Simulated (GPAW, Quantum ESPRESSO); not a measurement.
## Cl K-edge XANES of RbCl (Pm-3m)

Aim: the Cl K edge of RbCl (Pm-3m) by two routes, a Lanczos recursion (XSpectra) and a sum over empty bands (GPAW), to see which features are robust.

Calculated with Quantum ESPRESSO 7.5; core-hole supercells, plane-wave PAW LDA (first program; GPAW 26.7.0 follows as the second).

This is a report of a sequence of runs, with most program output left out.

**1. The structure**

The structure is cubic, space group Pm-3m (No. 221). The conventional cell has a = 3.740 Å, b = 3.740 Å, c = 3.740 Å, α = 90.00°, β = 90.00°, γ = 90.00°. Nearest to Rb lie 8 Cl at 3.24 Å. Cl has 8 Rb at 3.24 Å nearest. Farther neighbours and most contacts between anions are not listed.

**2. Ground state of the crystal (Quantum ESPRESSO)**

A plain self-consistent run shows whether there is a gap, which decides the set-up of the core-hole run.

The PAW data sets are made with ld1.x, with reconstruction data.

scf.in reads:

```
&control
   calculation='scf', prefix='x', pseudo_dir='../pp', outdir='tmp', tprnfor=.true.
/
&system
   ibrav=0, nat=2, ntyp=2, nbnd=12
   ecutwfc=51, ecutrho=290
   occupations='smearing', smearing='mv', degauss=0.015
/
&electrons
   conv_thr=2.0e-08, electron_maxstep=120
   mixing_beta=0.5
/
ATOMIC_SPECIES
Rb 1.0 Rb.lda-spn-kjpaw.UPF
Cl3 1.0 Cl.lda-nl-kjpaw.UPF
CELL_PARAMETERS angstrom
  3.74000000 0.00000000 0.00000000
  0.00000000 3.74000000 0.00000000
  0.00000000 0.00000000 3.74000000
ATOMIC_POSITIONS crystal
Rb   0.00000000 0.00000000 0.00000000
Cl3  0.50000000 0.50000000 0.50000000
K_POINTS automatic
7 7 7 0 0 0
```

Command:

```
$ OMP_NUM_THREADS=1 mpirun --oversubscribe --bind-to none -np 4 pw.x -nk 4 -in scf.in > scf.out
```

Run time: 2.9 s. Hardware: 4 MPI ranks of Arm Neoverse V2, shared host; peak memory 0.08 GiB.

Absorbing atoms carry a label of their own (element plus a letter or digit), as the spectrum program needs them as separate species.

The mesh shows a gap of 5.33 eV, so the hole is first treated in a charged cell, without the excited electron.

**3. Spectrum without a core hole, Cl atom 2 (Quantum ESPRESSO)**

This cheap baseline ignores the attraction of the hole: it shows the absorber's empty states as they are in the ground state.

The absorber has 8 Rb at 3.24 Å (cubic, site symmetry m-3m).

xspectra.in reads:

```
&input_xspectra
   calculation='xanes_dipole', edge='K'
   prefix='x', outdir='tmp', xiabs=2, xe0=6.408
   xonly_plot=.false., x_save_file='xanes.sav'
   xniter=3000, xcheck_conv=20, xerror=0.005
   xcoordcrys=.false., xepsilon(1)=1, xepsilon(2)=0, xepsilon(3)=0
/
&plot
   xnepoint=413, xemin=-10, xemax=45, terminator=.true., cut_occ_states=.true.
   xgamma=0.4
/
&pseudos
   filecore='../Cl.wfc'
/
&cut_occ
   cut_desmooth=0.1, cut_stepl=0.05, cut_stepu=0.05, cut_ierror=1e-5
/
6 6 6 0 0 0
```

Command:

```
$ OMP_NUM_THREADS=1 mpirun --oversubscribe --bind-to none -np 4 xspectra.x -nk 4 -in xspectra.in > xspectra.out
```

The job ended after 13 s (4 MPI ranks; peak memory 0.07 GiB; 50 s of CPU time).

The Cl K spectrum, Cl atom 2, no core hole (energy from the lowest empty level; intensity scaled to a mean of 1 over the first 20 eV; the points at xe0, where the cut of filled states can leave a spike, are interpolated):

| E (eV) | intensity |
| --- | --- |
| -2.0 | 0.04 |
| -1.5 | 0.05 |
| -1.0 | 0.06 |
| -0.5 | 0.08 |
| 0.0 | 0.11 |
| 0.5 | 0.18 |
| 1.0 | 0.34 |
| 1.5 | 0.57 |
| 2.0 | 0.82 |
| 2.5 | 1.02 |
| 3.0 | 1.05 |
| 3.5 | 1.19 |
| 4.0 | 1.42 |
| 4.5 | 2.01 |
| 5.0 | 2.58 |
| 5.5 | 2.48 |
| 6.0 | 1.71 |
| 6.5 | 1.29 |
| 7.0 | 1.00 |
| 7.5 | 0.73 |
| 8.0 | 0.55 |
| 8.5 | 0.54 |
| 9.0 | 0.62 |
| 9.5 | 0.91 |
| 10.0 | 0.95 |
| 10.5 | 0.66 |
| 11.0 | 0.60 |
| 11.5 | 0.71 |
| 12.0 | 0.81 |
| 12.5 | 0.79 |
| 13.0 | 0.72 |
| 13.5 | 0.59 |
| 14.0 | 0.71 |
| 14.5 | 0.89 |
| 15.0 | 0.92 |
| 15.5 | 1.06 |
| 16.0 | 0.95 |
| 16.5 | 0.93 |
| 17.0 | 0.93 |
| 17.5 | 0.95 |
| 18.0 | 1.20 |
| 18.5 | 1.43 |
| 19.0 | 1.31 |
| 19.5 | 1.34 |
| 20.0 | 1.13 |
| 20.5 | 1.05 |
| 21.0 | 0.82 |
| 21.5 | 0.82 |
| 22.0 | 0.93 |
| 22.5 | 0.94 |
| 23.0 | 0.98 |
| 23.5 | 0.63 |
| 24.0 | 0.68 |
| 24.5 | 0.95 |
| 25.0 | 0.87 |
| 25.5 | 0.97 |
| 26.0 | 1.32 |
| 26.5 | 1.24 |
| 27.0 | 1.12 |
| 27.5 | 0.87 |
| 28.0 | 0.87 |
| 28.5 | 0.83 |
| 29.0 | 0.93 |
| 29.5 | 0.89 |
| 30.0 | 0.95 |
| 30.5 | 0.95 |
| 31.0 | 0.93 |
| 31.5 | 1.04 |
| 32.0 | 0.95 |

Main maxima below 24 eV (height): 5.0 eV (2.59), 9.8 eV (1.00), 12.3 eV (0.82), 15.6 eV (1.07), 18.4 eV (1.45) and 22.8 eV (1.07). A K edge sees empty p states on the absorber.

**4. Another broadening**

The final state's lifetime shortens with energy, so measured features broaden above the edge; the saved Lanczos coefficients are redrawn with a width that grows.

xspectra_plot.in reads:

```
&input_xspectra
   calculation='xanes_dipole', edge='K'
   prefix='x', outdir='tmp', xiabs=2, xe0=6.408
   xonly_plot=.true., x_save_file='xanes.sav'
   xniter=3000, xcheck_conv=20, xerror=0.005
   xcoordcrys=.false., xepsilon(1)=1, xepsilon(2)=0, xepsilon(3)=0
/
&plot
   xnepoint=413, xemin=-10, xemax=45, terminator=.true., cut_occ_states=.true.
   gamma_mode='variable', gamma_energy(1)=4, gamma_energy(2)=25, gamma_value(1)=0.32, gamma_value(2)=2.5
/
&pseudos
   filecore='../Cl.wfc'
/
&cut_occ
   cut_desmooth=0.1, cut_stepl=0.05, cut_stepu=0.05, cut_ierror=1e-5
/
6 6 6 0 0 0
```

Command:

```
$ OMP_NUM_THREADS=1 xspectra.x -in xspectra_plot.in > xspectra_plot.out
```

Wall time 2 s (1 MPI rank); peak memory 0.05 GiB.

With a Lorentzian half width 0.32 eV up to 4 eV, rising linearly to 2.5 eV at 25 eV (counted from xe0, 2.7 eV below the zero used here), the maxima are 5.1 eV (2.22), 9.8 eV (0.83) and 18.7 eV (1.07).

**5. Supercell without a hole, the energy reference (Quantum ESPRESSO)**

The photon energy needs a difference of total energies, so the cell and mesh of the coming hole run are first run without a hole.

scf.in reads:

```
&control
   calculation='scf', prefix='x', pseudo_dir='../pp', outdir='tmp', tprnfor=.true.
/
&system
   ibrav=0, nat=8, ntyp=2, nbnd=36
   ecutwfc=51, ecutrho=290
   occupations='fixed'
/
&electrons
   conv_thr=8.0e-08, electron_maxstep=120
   mixing_beta=0.5
/
ATOMIC_SPECIES
Rb 1.0 Rb.lda-spn-kjpaw.UPF
Cl 1.0 Cl.lda-nl-kjpaw.UPF
CELL_PARAMETERS angstrom
  3.74000000 3.74000000 3.74000000
  -3.74000000 3.74000000 -3.74000000
  -3.74000000 -3.74000000 3.74000000
ATOMIC_POSITIONS crystal
Rb   0.00000000 0.00000000 0.00000000
Rb   0.00000000 0.50000000 0.50000000
Rb   0.50000000 0.00000000 0.50000000
Rb   0.50000000 0.50000000 0.00000000
Cl   0.50000000 0.00000000 0.00000000
Cl   0.50000000 0.50000000 0.50000000
Cl   0.00000000 0.00000000 0.50000000
Cl   0.00000000 0.50000000 0.00000000
K_POINTS automatic
4 4 4 0 0 0
```

Command:

```
$ OMP_NUM_THREADS=1 mpirun --oversubscribe --bind-to none -np 4 pw.x -nk 4 -in scf.in > scf.out
```

Run time: 14 s. Hardware: 4 MPI ranks; peak memory 0.24 GiB; 56 s of CPU time.

Reference energy: -374213.744 eV with the cores included.

**6. The atom with a core hole (Quantum ESPRESSO)**

The frozen core must hold the hole, so the absorber gets a data set of its own.

Cl.lda-nl-kjpaw-1sch.ld1.in reads:

```
&input
   title='Cl', zed=17., rel=1, iswitch=3, dft='PZ',
   config='1s1 2s2 2p6 3s2 3p6 3d-1'
/
&inputp
   file_pseudopw='Cl.lda-nl-kjpaw-1sch.UPF', author='',
   lpaw=.true.,
   pseudotype=3,
   lloc=2,
   which_augfun='PSQ',
   rmatch_augfun_nc=.true.,
   nlcc=.true.,
   new_core_ps=.true.,
   rcore=1.3,
   tm=.true.,
   zval=8,
   lgipaw_reconstruction=.true., use_paw_as_gipaw=.true.
/
5
3S  1  0  2.00  0.00  1.20  1.30  0.0
3S  1  0  0.00  6.20  1.20  1.30  0.0
3P  2  1  6.00  0.00  1.30  1.60  0.0
3P  2  1  0.00  3.20  1.30  1.60  0.0
3D  3  2  0.00  1.50  1.10  1.10  0.0
```

Command:

```
$ ld1.x < Cl.lda-nl-kjpaw-1sch.ld1.in > Cl.lda-nl-kjpaw-1sch.ld1.out
```

Run time: 0.67 s. Hardware: 1 MPI rank; peak memory 0.12 GiB.

Removing the core electron and adding it to the valence shell costs the free atom 2820.4 eV.

**7. Supercell with FCH, Cl atom 2 (Quantum ESPRESSO)**

The holes are 6.5 Å apart. The excited electron is left out and a uniform background balances the charge.

Edit scf.in of step 5 so:

```diff
@@ -4,5 +4,6 @@
 &system
-   ibrav=0, nat=8, ntyp=2, nbnd=36
+   ibrav=0, nat=8, ntyp=3, nbnd=36
    ecutwfc=51, ecutrho=290
    occupations='fixed'
+   tot_charge=1
 /
@@ -14,2 +15,3 @@
 Rb 1.0 Rb.lda-spn-kjpaw.UPF
+Cl0 1.0 Cl.lda-nl-kjpaw-1sch.UPF
 Cl 1.0 Cl.lda-nl-kjpaw.UPF
@@ -24,3 +26,3 @@
 Rb   0.50000000 0.50000000 0.00000000
-Cl   0.50000000 0.00000000 0.00000000
+Cl0  0.50000000 0.00000000 0.00000000
 Cl   0.50000000 0.50000000 0.50000000
```

Command:

```
$ OMP_NUM_THREADS=1 mpirun --oversubscribe --bind-to none -np 4 pw.x -nk 4 -in scf.in > scf.out
```

The job ended after 15 s (4 MPI ranks; peak memory 0.24 GiB; 58 s of CPU time).

Energy with the hole: -371394.894 eV, cores included.

**8. Spectrum with FCH, Cl atom 2 (Quantum ESPRESSO)**

The Lanczos recursion gives the spectrum without computing empty bands; each polarisation needs a run of its own on the full k mesh. xe0 is set between filled and empty states, and states below it are cut. The file of filecore holds the core orbital, taken from the hole-free data set.

Edit xspectra.in of step 3 so:

```diff
@@ -2,3 +2,3 @@
    calculation='xanes_dipole', edge='K'
-   prefix='x', outdir='tmp', xiabs=2, xe0=6.408
+   prefix='x', outdir='tmp', xiabs=2, xe0=6.4791
    xonly_plot=.false., x_save_file='xanes.sav'
@@ -17,2 +17,2 @@
 /
-6 6 6 0 0 0
+4 4 4 0 0 0
```

Command:

```
$ OMP_NUM_THREADS=1 mpirun --oversubscribe --bind-to none -np 4 xspectra.x -nk 4 -in xspectra.in > xspectra.out
```

Run time: 44 s. Hardware: 4 MPI ranks; peak memory 0.18 GiB.

The Cl K spectrum, Cl atom 2, full core hole (charged cell) (energy from the lowest empty level; intensity scaled to a mean of 1 over the first 20 eV; the points at xe0, where the cut of filled states can leave a spike, are interpolated):

| E (eV) | intensity |
| --- | --- |
| -2.00 | 0.05 |
| -1.25 | 0.06 |
| -0.50 | 0.09 |
| 0.25 | 0.16 |
| 1.00 | 0.35 |
| 1.75 | 0.91 |
| 2.50 | 1.31 |
| 3.25 | 1.56 |
| 4.00 | 1.63 |
| 4.75 | 1.89 |
| 5.50 | 1.70 |
| 6.25 | 1.28 |
| 7.00 | 0.80 |
| 7.75 | 0.44 |
| 8.50 | 0.54 |
| 9.25 | 0.73 |
| 10.00 | 0.82 |
| 10.75 | 0.51 |
| 11.50 | 0.50 |
| 12.25 | 0.72 |
| 13.00 | 0.83 |
| 13.75 | 0.85 |
| 14.50 | 0.91 |
| 15.25 | 1.00 |
| 16.00 | 0.99 |
| 16.75 | 0.89 |
| 17.50 | 1.41 |
| 18.25 | 1.70 |
| 19.00 | 1.33 |
| 19.75 | 1.05 |
| 20.50 | 1.04 |
| 21.25 | 1.00 |
| 22.00 | 0.55 |
| 22.75 | 0.62 |
| 23.50 | 0.84 |
| 24.25 | 1.32 |
| 25.00 | 1.24 |
| 25.75 | 1.06 |
| 26.50 | 1.28 |
| 27.25 | 0.93 |
| 28.00 | 0.88 |
| 28.75 | 0.72 |
| 29.50 | 1.12 |
| 30.25 | 0.90 |
| 31.00 | 0.73 |
| 31.75 | 0.82 |

Main maxima below 24 eV (height): 3.2 eV (1.60), 4.8 eV (1.89), 15.3 eV (1.00), 16.2 eV (1.07), 18.4 eV (1.72) and 20.2 eV (1.10). 

The hole costs E(hole) − E(ground) = 2818.85 eV, and the lowest empty level of the hole cell lies at 8.67 eV, which puts the zero at 2827.52 eV. One term is added: -17.80 eV, since the hole is spin-paired here and a spin-polarised one costs that much less in the free atom (computed apart). The photon energy is then 2809.72 eV. The functional and the charged cell's background leave an error in such absolute values: in the free atom LDA prices this hole 9.7 eV below PBE (computed apart), and PBE is itself good to a few eV.

**9. Another broadening**

Edit xspectra_plot.in of step 4 so:

```diff
@@ -2,3 +2,3 @@
    calculation='xanes_dipole', edge='K'
-   prefix='x', outdir='tmp', xiabs=2, xe0=6.408
+   prefix='x', outdir='tmp', xiabs=2, xe0=6.4791
    xonly_plot=.true., x_save_file='xanes.sav'
@@ -17,2 +17,2 @@
 /
-6 6 6 0 0 0
+4 4 4 0 0 0
```

Command:

```
$ OMP_NUM_THREADS=1 xspectra.x -in xspectra_plot.in > xspectra_plot.out
```

Elapsed: 1.1 s, on 1 MPI rank; peak memory 0.05 GiB.

With a Lorentzian half width 0.32 eV up to 4 eV, rising linearly to 2.5 eV at 25 eV (counted from xe0, 2.2 eV below the zero used here), the maxima are 3.0 eV (1.61), 4.8 eV (1.78), 9.7 eV (0.76) and 18.2 eV (1.16).

**10. Supercell with XCH, Cl atom 2 (Quantum ESPRESSO)**

The holes are 6.5 Å apart. The excited electron is kept in the cell, where it fills the lowest empty states and screens the hole.

Changed against the first core-hole run: core hole to XCH.

Edit scf.in of step 7 so:

```diff
@@ -4,6 +4,5 @@
 &system
-   ibrav=0, nat=8, ntyp=3, nbnd=36
+   ibrav=0, nat=8, ntyp=3, nbnd=40
    ecutwfc=51, ecutrho=290
-   occupations='fixed'
-   tot_charge=1
+   occupations='smearing', smearing='gaussian', degauss=0.003
 /
```

Command:

```
$ OMP_NUM_THREADS=1 mpirun --oversubscribe --bind-to none -np 4 pw.x -nk 4 -in scf.in > scf.out
```

Run time: 16 s. Hardware: 4 MPI ranks; peak memory 0.25 GiB; 65 s of CPU time.

Energy with the hole: -371385.240 eV, cores included.

**11. Excitation energy, Cl atom 2 (Quantum ESPRESSO)**

With the excited electron kept in the cell the system stays neutral, and the energy difference is an excitation energy by itself. In a small cell that electron takes up a good share of the lowest empty band, or all of one, which shifts the value from the true onset.

The total-energy difference is 2828.50 eV. With the free-atom term of -17.80 eV for this edge, the photon energy is 2810.70 eV.

**12. The field without a hole (GPAW)**

The second program starts from its own ground state, on the same cell and functional.

scf.py reads:

```python
import numpy as np
from ase import Atoms
from ase.parallel import parprint, paropen
from gpaw import GPAW, PW, FermiDirac, Mixer, MixerDif, setup_paths
from gpaw.test import gen
setup_paths.insert(0, '.')
gen('Cl', name='nch1s', xcname='LDA', corehole=(1, 0, 0), write_xml=True)
from gpaw.mpi import world
world.barrier()

atoms = Atoms('RbCl',
    cell=[[3.74, 0, 0],
     [0, 3.74, 0],
     [0, 0, 3.74]],
    scaled_positions=[[0, 0, 0],
     [0.5, 0.5, 0.5]],
    pbc=True)
atoms.calc = calc = GPAW(legacy_gpaw=True, mode=PW(500), xc='LDA', setups={1: 'nch1s'},
    kpts={'size': (7, 7, 7), 'gamma': True}, occupations=FermiDirac(0.05),
    charge=0, mixer=Mixer(0.1, 5, 50), maxiter=150,
    convergence={'density': 0.0001}, txt='scf.txt')
energy = atoms.get_potential_energy() + calc.get_reference_energy()
ef = calc.get_fermi_level()
out = dict(energy=energy, fermi=ef, forces=atoms.get_forces().tolist())
parprint(f'all-electron energy {energy:.4f} eV, Fermi level {ef:.4f} eV')
ev = np.array([[calc.get_eigenvalues(k, s) for k in range(len(calc.get_ibz_k_points()))] for s in range(calc.get_number_of_spins())])
out['homo'], out['lumo'], out['counts'] = ev[ev < ef].max(), ev[ev > ef].min(), sorted(set((ev < ef).sum((0, 2)).tolist()))
out['filled'] = (ev[:, 0] < ef).sum(1).tolist()
import json
with paropen('out.json', 'w') as f:
    json.dump(out, f)
```

Command:

```
$ OMP_NUM_THREADS=1 mpirun -n 4 gpaw python scf.py
```

The mesh shows a gap of 5.33 eV, so the hole is first treated in a charged cell, without the excited electron.

**13. Spectrum without a core hole, Cl atom 2 (GPAW)**

This cheap baseline ignores the attraction of the hole: it shows the absorber's empty states as they are in the ground state. The data set with a hole of occupation 0 only carries the core orbital.

xas.py reads:

```python
import numpy as np
from ase import Atoms
from ase.parallel import parprint, paropen
from gpaw import GPAW, PW, FermiDirac, Mixer, MixerDif, setup_paths
from gpaw.test import gen
setup_paths.insert(0, '.')
gen('Cl', name='nch1s', xcname='LDA', corehole=(1, 0, 0), write_xml=True)
from gpaw.mpi import world
world.barrier()

atoms = Atoms('RbCl',
    cell=[[3.74, 0, 0],
     [0, 3.74, 0],
     [0, 0, 3.74]],
    scaled_positions=[[0, 0, 0],
     [0.5, 0.5, 0.5]],
    pbc=True)
atoms.calc = calc = GPAW(legacy_gpaw=True, mode=PW(500), xc='LDA', setups={1: 'nch1s'},
    kpts={'size': (7, 7, 7), 'gamma': True}, occupations=FermiDirac(0.02),
    charge=0, mixer=Mixer(0.1, 5, 50), maxiter=150,
    convergence={'density': 0.0001}, txt='scf.txt')
energy = atoms.get_potential_energy() + calc.get_reference_energy()
ef = calc.get_fermi_level()
out = dict(energy=energy, fermi=ef, forces=atoms.get_forces().tolist())
parprint(f'all-electron energy {energy:.4f} eV, Fermi level {ef:.4f} eV')
ev = np.array([[calc.get_eigenvalues(k, s) for k in range(len(calc.get_ibz_k_points()))] for s in range(calc.get_number_of_spins())])
out['homo'], out['lumo'], out['counts'] = ev[ev < ef].max(), ev[ev > ef].min(), sorted(set((ev < ef).sum((0, 2)).tolist()))
out['filled'] = (ev[:, 0] < ef).sum(1).tolist()

from ase.units import Ha
from gpaw.xas import dipole_matrix_elements
nb = int(calc.get_number_of_electrons() / 2) + 34
top = nb
nscf = calc.fixed_density(kpts={'size': (6, 6, 6), 'gamma': True},
    convergence={'eigenstates': 1.0}, txt='nscf.txt')
nscf.diagonalize_full_hamiltonian(nbands=nb)
cell = atoms.cell.array
ops = [cell.T @ U.T @ np.linalg.inv(cell.T) for U in nscf.wfs.kd.symmetry.op_scc]
filled = [8]  # bands filled in the ground state, by spin
E = np.arange(-25, 34, 0.1)
fwhm = np.interp(E, [4, 25], [0.9, 3.5])
Y, X, zero, highest = 0, 0, 1e9, 1e9
for spin in range(nscf.get_number_of_spins()):
    wfs = nscf.wfs
    A = dipole_matrix_elements(wfs.setups[1])
    eps = np.zeros((wfs.kd.nibzkpts, nb))
    d = np.zeros((3, A.shape[1], wfs.kd.nibzkpts, nb), complex)
    for kpt in wfs.kpt_u:
        if kpt.s == spin and 1 in kpt.P_ani:
            eps[kpt.k] = kpt.eps_n * Ha
            d[:, :, kpt.k] = (kpt.weight * wfs.nspins / 2) ** 0.5 * np.inner(A, kpt.P_ani[1])
    world.sum(eps)
    world.sum(d)
    T = np.einsum('amkn,bmkn->abkn', d, d.conj()).real
    T = sum(np.einsum('ai,ijkn,bj->abkn', R, T, R) for R in ops) / len(ops)
    empty = np.ones_like(eps, bool) & (np.arange(nb) >= filled[spin])
    zero, highest = min(zero, eps[empty].min()), min(highest, eps[:, top - 1].min())
    lines = [(eps, T, empty)] if spin == 0 else lines + [(eps, T, empty)]
for eps, T, empty in lines:
    f = np.einsum('aakn->akn', T).reshape(3, -1)
    x = eps.ravel() - zero
    w = np.interp(x, E, fwhm) / 2.35482
    g = np.exp(-0.5 * ((E[:, None] - x) / w) ** 2) / (w * (2 * np.pi) ** 0.5)
    Y = Y + (f * empty.ravel()) @ g.T
    X = X + (f * ~empty.ravel()) @ g.T
out.update(E=E.round(2).tolist(), xas=Y.tolist(), xes=X.tolist(), zero=zero, valid=highest - zero, nk=len(eps), nb=nb)
for i in range(0, len(E), 10):
    parprint(f'{E[i]:7.2f}', *(f'{v:10.3e}' for v in Y[:, i]))
import json
with paropen('out.json', 'w') as f:
    json.dump(out, f)
```

Command:

```
$ OMP_NUM_THREADS=1 mpirun -n 4 gpaw python xas.py
```

The Cl K spectrum, Cl atom 2, no core hole (energy from the lowest empty level; intensity scaled to a mean of 1 over the first 20 eV):

| E (eV) | intensity |
| --- | --- |
| -2.0 | 0.00 |
| -1.0 | 0.00 |
| 0.0 | 0.00 |
| 1.0 | 0.26 |
| 2.0 | 0.88 |
| 3.0 | 1.08 |
| 4.0 | 1.46 |
| 5.0 | 3.12 |
| 6.0 | 1.91 |
| 7.0 | 0.88 |
| 8.0 | 0.45 |
| 9.0 | 0.61 |
| 10.0 | 0.81 |
| 11.0 | 0.63 |
| 12.0 | 0.71 |
| 13.0 | 0.67 |
| 14.0 | 0.71 |
| 15.0 | 0.89 |
| 16.0 | 0.94 |
| 17.0 | 0.97 |
| 18.0 | 1.12 |
| 19.0 | 1.23 |
| 20.0 | 1.15 |
| 21.0 | 1.00 |
| 22.0 | 0.89 |
| 23.0 | 0.85 |
| 24.0 | 0.85 |
| 25.0 | 0.94 |
| 26.0 | 1.04 |
| 27.0 | 1.06 |
| 28.0 | 0.99 |
| 29.0 | 0.90 |

Main maxima below 24 eV (height): 5.1 eV (3.14), 9.8 eV (0.82) and 19.1 eV (1.23). 

The same matrix elements for filled bands give the Cl K emission of Cl atom 2 (ground-state approximation; energy from the lowest empty level, largest value 1):

| E (eV) | emission |
| --- | --- |
| -24.00 | 0.00 |
| -23.25 | 0.00 |
| -22.50 | 0.00 |
| -21.75 | 0.00 |
| -21.00 | 0.00 |
| -20.25 | 0.00 |
| -19.50 | 0.00 |
| -18.75 | 0.00 |
| -18.00 | 0.00 |
| -17.25 | 0.00 |
| -16.50 | 0.00 |
| -15.75 | 0.00 |
| -15.00 | 0.00 |
| -14.25 | 0.01 |
| -13.50 | 0.01 |
| -12.75 | 0.00 |
| -12.00 | 0.00 |
| -11.25 | 0.00 |
| -10.50 | 0.00 |
| -9.75 | 0.00 |
| -9.00 | 0.00 |
| -8.25 | 0.00 |
| -7.50 | 0.07 |
| -6.75 | 0.62 |
| -6.00 | 1.00 |
| -5.25 | 0.52 |
| -4.50 | 0.02 |
| -3.75 | 0.00 |
| -3.00 | 0.00 |
| -2.25 | 0.00 |
| -1.50 | 0.00 |
| -0.75 | 0.00 |
| 0.00 | 0.00 |
| 0.75 | 0.00 |
| 1.50 | 0.00 |
| 2.25 | 0.00 |
| 3.00 | 0.00 |

Emission maxima: -5.8 eV (1.00).

**14. Supercell without a hole, the energy reference (GPAW)**

Total energies of two programs can't be mixed, so the cell and mesh of GPAW's hole run get a reference energy of their own.

Edit scf.py of step 12 so:

```diff
@@ -10,11 +10,17 @@
 
-atoms = Atoms('RbCl',
-    cell=[[3.74, 0, 0],
-     [0, 3.74, 0],
-     [0, 0, 3.74]],
+atoms = Atoms('Rb4Cl4',
+    cell=[[3.74, 3.74, 3.74],
+     [-3.74, 3.74, -3.74],
+     [-3.74, -3.74, 3.74]],
     scaled_positions=[[0, 0, 0],
-     [0.5, 0.5, 0.5]],
+     [0, 0.5, 0.5],
+     [0.5, 0, 0.5],
+     [0.5, 0.5, 0],
+     [0.5, 0, 0],
+     [0.5, 0.5, 0.5],
+     [0, 0, 0.5],
+     [0, 0.5, 0]],
     pbc=True)
-atoms.calc = calc = GPAW(legacy_gpaw=True, mode=PW(500), xc='LDA', setups={1: 'nch1s'},
-    kpts={'size': (7, 7, 7), 'gamma': True}, occupations=FermiDirac(0.05),
+atoms.calc = calc = GPAW(legacy_gpaw=True, mode=PW(500), xc='LDA', setups={4: 'nch1s'},
+    kpts={'size': (4, 4, 4), 'gamma': True}, occupations=FermiDirac(0.02),
     charge=0, mixer=Mixer(0.1, 5, 50), maxiter=150,
```

Command:

```
$ OMP_NUM_THREADS=1 mpirun -n 4 gpaw python scf.py
```

Reference energy: -374132.453 eV with the cores included.

[end of part 1 of 2]

[Logs are printed without paths, hosts, clocks, repeated set-up lines and the standing remarks that a program may print on its own settings, such as how far it seeks lower states.]

[Hosts, paths, dates, database ids (printed as entryN), source tags and the programs' standing remarks are cut or masked in the printed files.]

[Lists of maxima count a maximum above −3 eV only where it reaches 4 % of the highest in the window and stands out from its surroundings by 2 % of it (1.5 % where it reaches 55 %); shoulders and weaker maxima are passed over, and of the rest the first, up to two pre-edge ones and the few strongest are named.]
